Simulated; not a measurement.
# H_O in TiO2 (Pbcn), charge −1, part 2 of 2

Wanted: the geometry of H_O at charge −1 in TiO2 (Pbcn), and the states that it brings. We take a cell of 96 host atoms with 1 O taken out and 1 H put in.

Plane-wave PAW DFT, r2SCAN and PBEsol; relaxation and single points of a defect supercell at fixed charge in a uniform background.

So far: The structure; Geometry, r2SCAN.

## 3. Single point

Level of this step: plane-wave PAW DFT, r2SCAN; single point of a charged defect supercell on the structure relaxed with r2SCAN; PAW set soft_1.

The relaxed structure is kept and the sampling changed to a 2×2×2 shifted mesh. This run also reports how far each state near the gap is spread, and the spin density at the nuclei.

The sampling is now a 2×2×2 shifted mesh.

File qm1_M2.point/input.yaml:

```yaml
crystal:
  checkpoint: "../qm1_M2.relax.run"
  host: checkpoint
total_charge: -1
basis:
  ecutwfc: 500
  xc_grid: 2
hamiltonian:
  xc: r2scan
  pseudopotentials: { kind: paw, paw: { folder: soft_1 } }
kpoints:
  mp_grid: { grid: [2, 2, 2], shift: [0.5, 0.5, 0.5] }
magnetization:
  spin_polarized: true
  initial_magnetization: 2
  spin_locking: { lock_magnetization: hard }
scf:
  occupations: { method: fermi_dirac, width: 0.01 }
  max_iter: 80
output:
  forces: true
  eigenvalues: true
  charged_corrections:
    epsilon: [8.12, 6.56, 7.66]
    static_epsilon: [96.87, 32.6, 88.33]
    defect_position: [0.385565, 0.559081, 0.540417]
  eigenstates: { localisation: true }
  populations: true
  efg: {}
checkpoint:
  read: "../qm1_M2.relax.run"
  write: "../qm1_M2.point.run"
  compress: false
  write_wavefunctions: false
  write_every: 100000
```

Run with:

```
dft run input.yaml --threads 4 --pin off --max-ram 15073MiB --backend cpu --events-out ev --progress --plain --runs-dir out
```

Numbers of over 12 decimals in the logs are rounded to 6 here.

The program printed:

```text
[...]
crystal.checkpoint: the structure is that of <dir>, a `relax` run, at its step 11: its result, under r2scan at a charge of -1 e; 96 atoms read, 0 with a starting moment; crystal.structure_sha256 for this input is
[...]
Crystal: 96 atoms, lattice volume = 981.528 Å³
Basis set: ecut = 500 eV, 24899 PW (Γ), exchange–correlation on 144×162×144 points (8 copies of the dense FFT grid, shifted against one another)
Bands: 479, of which v1, the nominal top of the filled ones, is band 382 counted from 1 (381 counted from 0)
Symmetry: 1 space group operations
[...]
k-points: 4 of 8 (time reversal used)
[...]
Stability of the state it starts from, as read at its close in the collinear treatment: not read, because the mixer in use, unlike msr1, does not test its closes by its own steps (another_mixer); its run was given moments
Starting moments: Σ|m| = 2 μB on 96 of 96 sites; this step starts from the density that it was given
[...]
SCF iter  13: F=-116115.427431 eV  HF=-116115.427431 eV  |F-HF|=5.44e-9  |Δ(HF+E_count)|=   9.55e-9  Δρ=9.36e-7 (↑9.36e-7 ↓8.33e-7)  dr2=1.74e-8  dr2_τ=4.97e-10  dr2_m=3.18e-10  M=2.000 μB ∫|m|=2.497 μB  ethr=5.92e-12  ⟨swp⟩=3.0  Hψ=7293  notcnv=0
SCF 1 converged in 13 iterations: F = -116115.427431 eV  dr2 = 1.74e-8
[...]
this state was not tested for a lower state beside it, because the mixer in use, unlike msr1, does not test its closes by its own steps (another_mixer; see scf.mixing.algorithm and scf.lower_state_search)
SCF converged after 13 iterations
Magnetization: 2.0000 μB (383.0000 up, 381.0000 down)
Absolute magnetization: 2.4953 μB (∫|ρ↑−ρ↓|, with the PAW one-centre terms)
[...]
Per-site moments (μB) at R_I (Å): [(0.021140, 0.769517), (0.018755, 0.769010), (0.00890535, 0.770948), [... 93 left out ...]
Free energy (F): -116115.427431 eV
[...]
Internal energy: -116115.427115 eV  (E = F + TS)
E sigma→0 (E₀):  -116115.427273 eV
Entropy (-TS):   -0.000316 eV (-0.003 meV/atom)
Fermi energy:    11.595606 (↑ 11.595748, ↓ 10.055344) eV
[...]
--- Forces (eV/Å), atoms counted from 1 ---
  atom   1  Ti     0.00571177     0.03350550    -0.02041610
  atom   2  Ti     0.03659693     0.03969535     0.01287156
  [... 4 atoms left out ...]
  atom   7  O      0.00231915    -0.00408805    -0.00717154
  [... 9 atoms left out ...]
  atom  17  O     -0.01255934    -0.00980130     0.01250597
  [... 1 atom left out ...]
  atom  19  O      0.01454319     0.00166470     0.00834141
  [... 19 atoms left out ...]
  atom  39  Ti     0.02007287    -0.03012388     0.00432000
  [... 1 atom left out ...]
  atom  41  O      0.00168036     0.01002502     0.01182131
  [... 5 atoms left out ...]
  atom  47  H      0.00299026    -0.00776139    -0.00753980
  [... 6 atoms left out ...]
  atom  54  O      0.03879429    -0.01089132     0.03798079
  [... 7 atoms left out ...]
  atom  62  Ti    -0.02663160     0.01447177    -0.01591936
  [... 13 atoms left out ...]
  atom  76  Ti    -0.05031529     0.03857259     0.01056653
  [... 17 atoms left out ...]
  atom  94  O     -0.01907040    -0.02959574    -0.00881495
  [... 2 atoms left out ...]
  max |Σ_I F_I| component: 7.54e-3 eV/Å
--- PAW observables at the nuclei: V_zz in 10²¹ V/m², potentials from the cell's mean, atoms counted from 1 ---
  [... 12 lines on atoms farther from the defect left out ...]
  atom   7  O  V_zz =    -3.092180   η = 0.3469   by run symmetry: allowed
            electrostatic potential = -625.015815 V   contact ρ = 2156.046054 e/Å³   contact ρ_s (e/Å³): all electrons -0.014353, valence -0.022565
  [... 18 lines on atoms farther from the defect left out ...]
  atom  17  O  V_zz =    -2.922201   η = 0.6848   by run symmetry: allowed
[...]
atom  19  O  V_zz =    -2.712114   η = 0.5690   by run symmetry: allowed
[...]
atom  39  Ti V_zz =    -4.847733   η = 0.7442   by run symmetry: allowed
[...]
atom  41  O  V_zz =    -2.338540   η = 0.7407   by run symmetry: allowed
[...]
atom  47  H  V_zz =    -0.481295   η = 0.7994   by run symmetry: allowed
[...]
atom  54  O  V_zz =    -3.244627   η = 0.6823   by run symmetry: allowed
[...]
atom  62  Ti V_zz =    +4.856144   η = 0.1325   by run symmetry: allowed
[...]
atom  76  Ti V_zz =    +2.706100   η = 0.4955   by run symmetry: allowed
[...]
atom  94  O  V_zz =    -2.946655   η = 0.5191   by run symmetry: allowed
[...]
F Makov-Payne    = n/a  (the rows are of the electrons' constant alone; dft place-levels tells what screens the charge)
[...]
--- Band table (eV; the first three rows and the last of 8) ---
[...]
[... further k-points left out ...]
--- Löwdin populations: 96 sites ---
  site symbol       q [e]    m [muB]
     0     Ti     10.5288     0.0315
     1     Ti     10.5201     0.0290
  [... 4 atoms left out ...]
     6      O      6.7213    -0.0053
  [... 9 atoms left out ...]
    16      O      6.7230    -0.0036
  [... 1 atom left out ...]
    18      O      6.7162    -0.0044
  [... 19 atoms left out ...]
    38     Ti     10.6377     0.5111
  [... 1 atom left out ...]
    40      O      6.7225    -0.0085
  [... 5 atoms left out ...]
    46      H      1.3930    -0.0056
  [... 6 atoms left out ...]
    53      O      6.7210    -0.0014
  [... 7 atoms left out ...]
    61     Ti     10.5720     0.0869
  [... 13 atoms left out ...]
    75     Ti     10.6199     0.3756
  [... 17 atoms left out ...]
    93      O      6.7276    -0.0029
  [... 2 atoms left out ...]
  spilling = 0.003235 (of n_electrons = 764.000000)
```

It took 12 min on 4 threads of Arm Neoverse V2, shared host; peak memory 11 GiB.

Under r2SCAN at a 2×2×2 shifted mesh the largest force component on this structure is 0.05 eV/Å.

States next to the filling edge at the first k-point, on the run's own zero (eigenstates.tsv). The participation number counts the atoms that a state is spread over, of 96; bands count from 0.

```tsv
spin	band	energy (eV)	occupation	participation	largest share on	share
down	375	8.256	1.00	50.8	O57	0.04
down	376	8.279	1.00	42.3	O95	0.06
down	377	8.285	1.00	44.1	O30	0.05
down	378	8.303	1.00	45.6	O81	0.04
down	379	8.363	1.00	28.6	H47	0.12
down	380	8.393	1.00	59.9	H47	0.03
down	381	11.692	0.00	27.1	Ti63	0.09
down	382	11.705	0.00	25.6	Ti16	0.08
down	383	11.755	0.00	33.2	Ti25	0.07
down	384	11.772	0.00	38.0	Ti3	0.05
down	385	11.781	0.00	30.0	Ti85	0.07
up	377	8.288	1.00	44.4	O30	0.05
up	378	8.307	1.00	45.5	O81	0.05
up	379	8.357	1.00	30.2	H47	0.11
up	380	8.398	1.00	61.5	O82	0.03
up	381	11.404	1.00	6.3	Ti39	0.34
up	382	11.527	1.00	12.9	Ti76	0.24
up	383	11.666	0.00	32.2	Ti4	0.06
up	384	11.681	0.00	32.8	Ti76	0.08
up	385	11.702	0.00	37.5	Ti25	0.06
up	386	11.726	0.00	36.9	Ti87	0.05
up	387	11.739	0.00	37.8	Ti3	0.06
```

Under r2SCAN at the first k-point of a 2×2×2 shifted mesh, the highest filled state is spin up, spread over 13 of 96 atoms, and the lowest empty one, 0.14 eV above it, is spin up, spread over 32 of 96 atoms.

Valence electrons by atom (Löwdin), nearest atoms first, with the excess over far atoms of the same element, which can also hold differences between inequivalent host sites (the log counts sites from 0):

```tsv
atom	distance from the centre (Å)	electrons	excess
H47	0.02	1.393	-
Ti76	2.00	10.620	0.098
Ti39	2.06	10.638	0.116
Ti62	2.14	10.572	0.050
O54	2.58	6.721	0.005
O94	2.62	6.728	0.011
O17	2.73	6.723	0.007
O41	2.74	6.723	0.006
```

The largest moments in the atoms' spheres: Ti39 0.33, Ti76 0.24, Ti37 0.18, Ti28 0.06, Ti62 0.06, Ti75 0.05 μB.

Contact couplings A = (2/3) μ0 ge μB gN μN ρs / (2S h), for each element's most abundant magnetic isotope:

```tsv
atom	isotope	distance from the centre (Å)	contact spin density (e/Å³)	A (MHz)
H47	1H	0.02	-0.0280	-9.3
Ti76	47Ti	2.00	-0.366	6.8
Ti39	47Ti	2.06	-0.361	6.8
Ti37	47Ti	4.60	-0.252	4.7
Ti28	47Ti	3.86	-0.0999	1.9
O36	17O	2.81	-0.0398	1.8
Ti62	47Ti	2.14	-0.0945	1.8
O45	17O	2.86	-0.0345	1.5
O84	17O	2.79	-0.0330	1.5
O46	17O	2.98	-0.0329	1.5
```

## 4. Single point on the relaxed structure, PBEsol

PBEsol on the same structure is run to see how far the result rests on the functional, though not on the errors that semilocal functionals share; the sampling changes too, to one point at (¼, ¼, ¼), so differences hold both changes. This run also reports how far each state near the gap is spread, and the spin density at the nuclei.

The sampling is now one point at (¼, ¼, ¼).

File qm1_M2.pbesol/input.yaml:

```yaml
crystal:
  checkpoint: "../qm1_M2.relax.run"
  host: checkpoint
total_charge: -1
basis:
  ecutwfc: 420
  xc_grid: 2
hamiltonian:
  xc: pbesol
  pseudopotentials: { kind: paw, paw: { folder: soft_1 }, xc_functional: pbe }
kpoints:
  mp_grid: { grid: [1, 1, 1], shift: [0.25, 0.25, 0.25] }
magnetization:
  spin_polarized: true
  initial_magnetization: 2
  spin_locking: { lock_magnetization: hard }
scf:
  occupations: { method: fermi_dirac, width: 0.01 }
  max_iter: 80
output:
  forces: true
  eigenvalues: true
  charged_corrections:
    epsilon: [8.12, 6.56, 7.66]
    static_epsilon: [96.87, 32.6, 88.33]
    defect_position: [0.385565, 0.559081, 0.540417]
  eigenstates: { localisation: true }
  populations: true
  efg: {}
checkpoint:
  write: "../qm1_M2.pbesol.run"
  compress: false
  write_wavefunctions: false
  write_every: 100000
```

The program printed:

```text
[...]
Crystal: 96 atoms, lattice volume = 981.528 Å³
Basis set: ecut = 420 eV, 19195 PW (Γ), exchange–correlation on 128×150×144 points (8 copies of the dense FFT grid, shifted against one another)
Bands: 479, of which v1, the nominal top of the filled ones, is band 382 counted from 1 (381 counted from 0)
Symmetry: 1 space group operations
[...]
k-points: 1
[...]
Starting moments: Σ|m| = 2 μB on 3 of 96 sites
[...]
SCF iter   1: F=—  HF=-114638.642236 eV  |F-HF|=—  |Δ(HF+E_count)|=         —  Δρ=3.05e-2 (↑3.05e-2 ↓2.85e-2)  dr2=4.14e1  dr2_m=3.96e-1  M=2.000 μB ∫|m|=2.250 μB  β_m=0.30  ethr=3.10e-3  ⟨swp⟩=5.0  Hψ=2924  notcnv=0  defer=9
[...]
atom  94  O  V_zz =    -2.587617   η = 0.5120   by run symmetry: allowed
[...]
--- Band table (eV) ---
[...]
--- Löwdin populations: 96 sites ---
  site symbol       q [e]    m [muB]
     0     Ti     10.6463     0.0358
     1     Ti     10.6362     0.0281
[...]
6      O      6.6623    -0.0039
[...]
16      O      6.6637    -0.0029
  [... 1 atom left out ...]
    18      O      6.6585    -0.0022
[...]
38     Ti     10.7370     0.4388
  [... 1 atom left out ...]
    40      O      6.6636    -0.0071
[...]
46      H      1.3506    -0.0041
[...]
53      O      6.6621    -0.0004
  [... 7 atoms left out ...]
    61     Ti     10.6875     0.0842
  [... 13 atoms left out ...]
    75     Ti     10.7121     0.2619
  [... 17 atoms left out ...]
    93      O      6.6688    -0.0029
  [... 2 atoms left out ...]
  spilling = 0.003309 (of n_electrons = 764.000000)
[key lines of the parts left out:]
SCF converged after 18 iterations
Magnetization: 2.0000 μB (383.0000 up, 381.0000 down)
Free energy (F): -114636.015074 eV
Fermi energy:    11.462548 (↑ 11.463196, ↓ 10.079045) eV
```

Wall time 2.7 min (4 threads); peak memory 4.4 GiB; 11 min of CPU time.

Under PBEsol at one point at (¼, ¼, ¼) the largest force component on this structure is 0.26 eV/Å, so it isn't at rest in these settings.

Under PBEsol at one point at (¼, ¼, ¼), the highest filled state is spin up, spread over 22 of 96 atoms, and the lowest empty one, 0.11 eV above it, is spin up, spread over 32 of 96 atoms.

The largest moments in the atoms' spheres: Ti39 0.28, Ti76 0.17, Ti37 0.16, Ti28 0.06, Ti62 0.05, Ti75 0.05 μB.

Isotropic hyperfine couplings from the contact spin densities (Fermi contact term with core polarisation, no dipolar part), the largest:

```tsv
atom	isotope	distance from the centre (Å)	contact spin density (e/Å³)	A (MHz)
H47	1H	0.02	-0.0204	-6.8
Ti39	47Ti	2.06	-0.262	4.9
Ti76	47Ti	2.00	-0.226	4.2
Ti37	47Ti	4.60	-0.158	3.0
O36	17O	2.81	-0.0427	1.9
```

From the caveats of place-levels on the r2SCAN run of this state at a 2×2×2 shifted mesh, each cut to its opening words:

- charge −1 (2 μB): it parts from the run at its places by a charge that spreads by about 2.9 Å along one vector (1.7 Å or more is wide), by its potential at epsilon [8.12, 6.56, [...]
- charge −1 (2 μB): its displacements don't fall off away from the defect: farther atoms stand 0.012 Å off the host's places
- charge −1 (2 μB): flagged: stability check not made

## 5. Summary of results

```json
{
  "charge": "−1",
  "total moment": "2.00 μB, locked in the input",
  "energy gained in the first finished relaxation of this state as set up": "1.95 eV, from the randomly displaced start",
  "largest displacement from the ideal sites (r2SCAN)": "0.19 Å",
  "neighbours of H47 (r2SCAN)": "Ti 2.00, Ti 2.05, Ti 2.14, O 2.58, O 2.60, O 2.73, O 2.75, O 2.75, O 2.78, O 2.78 Å",
  "move of H47 off its site": "0.02 Å",
  "highest filled state at the first k-point (r2SCAN, 2×2×2 shifted mesh)": "spin up, spread over 13 of 96 atoms",
  "lowest empty state at the first k-point (r2SCAN, 2×2×2 shifted mesh)": "0.14 eV above it, spin up, spread over 32 of 96 atoms",
  "largest moment in an atom's sphere (r2SCAN, 2×2×2 shifted mesh)": "0.33 μB on Ti39",
  "highest filled state at the first k-point (PBEsol, one point at (¼, ¼, ¼))": "spin up, spread over 22 of 96 atoms",
  "lowest empty state at the first k-point (PBEsol, one point at (¼, ¼, ¼))": "0.11 eV above it, spin up, spread over 32 of 96 atoms",
  "largest moment in an atom's sphere (PBEsol, one point at (¼, ¼, ¼))": "0.28 μB on Ti39"
}
```

At charge −1 the cell relaxes by 1.95 eV from its start (a figure that depends in part on that start) in its first finished relaxation; after the last one (r2SCAN) atoms stand up to 0.19 Å from the ideal sites; at the first k-point (r2SCAN, 2×2×2 shifted mesh) the highest filled state is spread over 13 of 96 atoms and the lowest empty one lies 0.14 eV above it. place-levels (r2SCAN) holds charge −1 at 2 μB (lowest) and 0 μB (0.11 eV over the lowest), and puts (0/−1) at 3.02 eV (no change of the lowest state) above the valence top, with a gap of 3.05 eV. The energy fell by 1.952 eV from the randomly displaced start; against the sites as typed, Ti39 ends farthest off, by 0.19 Å, once the mean shift is taken out. Against a neutral run at the same places, place-levels reads the difference in charge as wide (2.93 Å where it is widest against the cell, wide from 1.70 Å); the carrier so read can be that of either run. Under PBEsol the spin or a carrier reads as spread out; as far as it is, those hyperfine couplings shrink as the cell grows and aren't those of a centre alone. Keep in mind (r2SCAN results): r2SCAN makes the gap too small and tends to spread out bound carriers.

[Logs are printed without paths, hosts, clocks, repeated set-up lines and the standing remarks that a program may print on its own settings, such as how far it seeks lower states.]

[Hosts, paths, dates, database ids (printed as entryN), source tags and the programs' standing remarks are cut or masked in the printed files.]

[A defect's name tells the site on which it was built; relaxed atoms can leave that site.]

[For some hosts the program warned that the k-mesh of the response run may be too coarse for force constants and the static dielectric constant; such warnings are not shown here.]
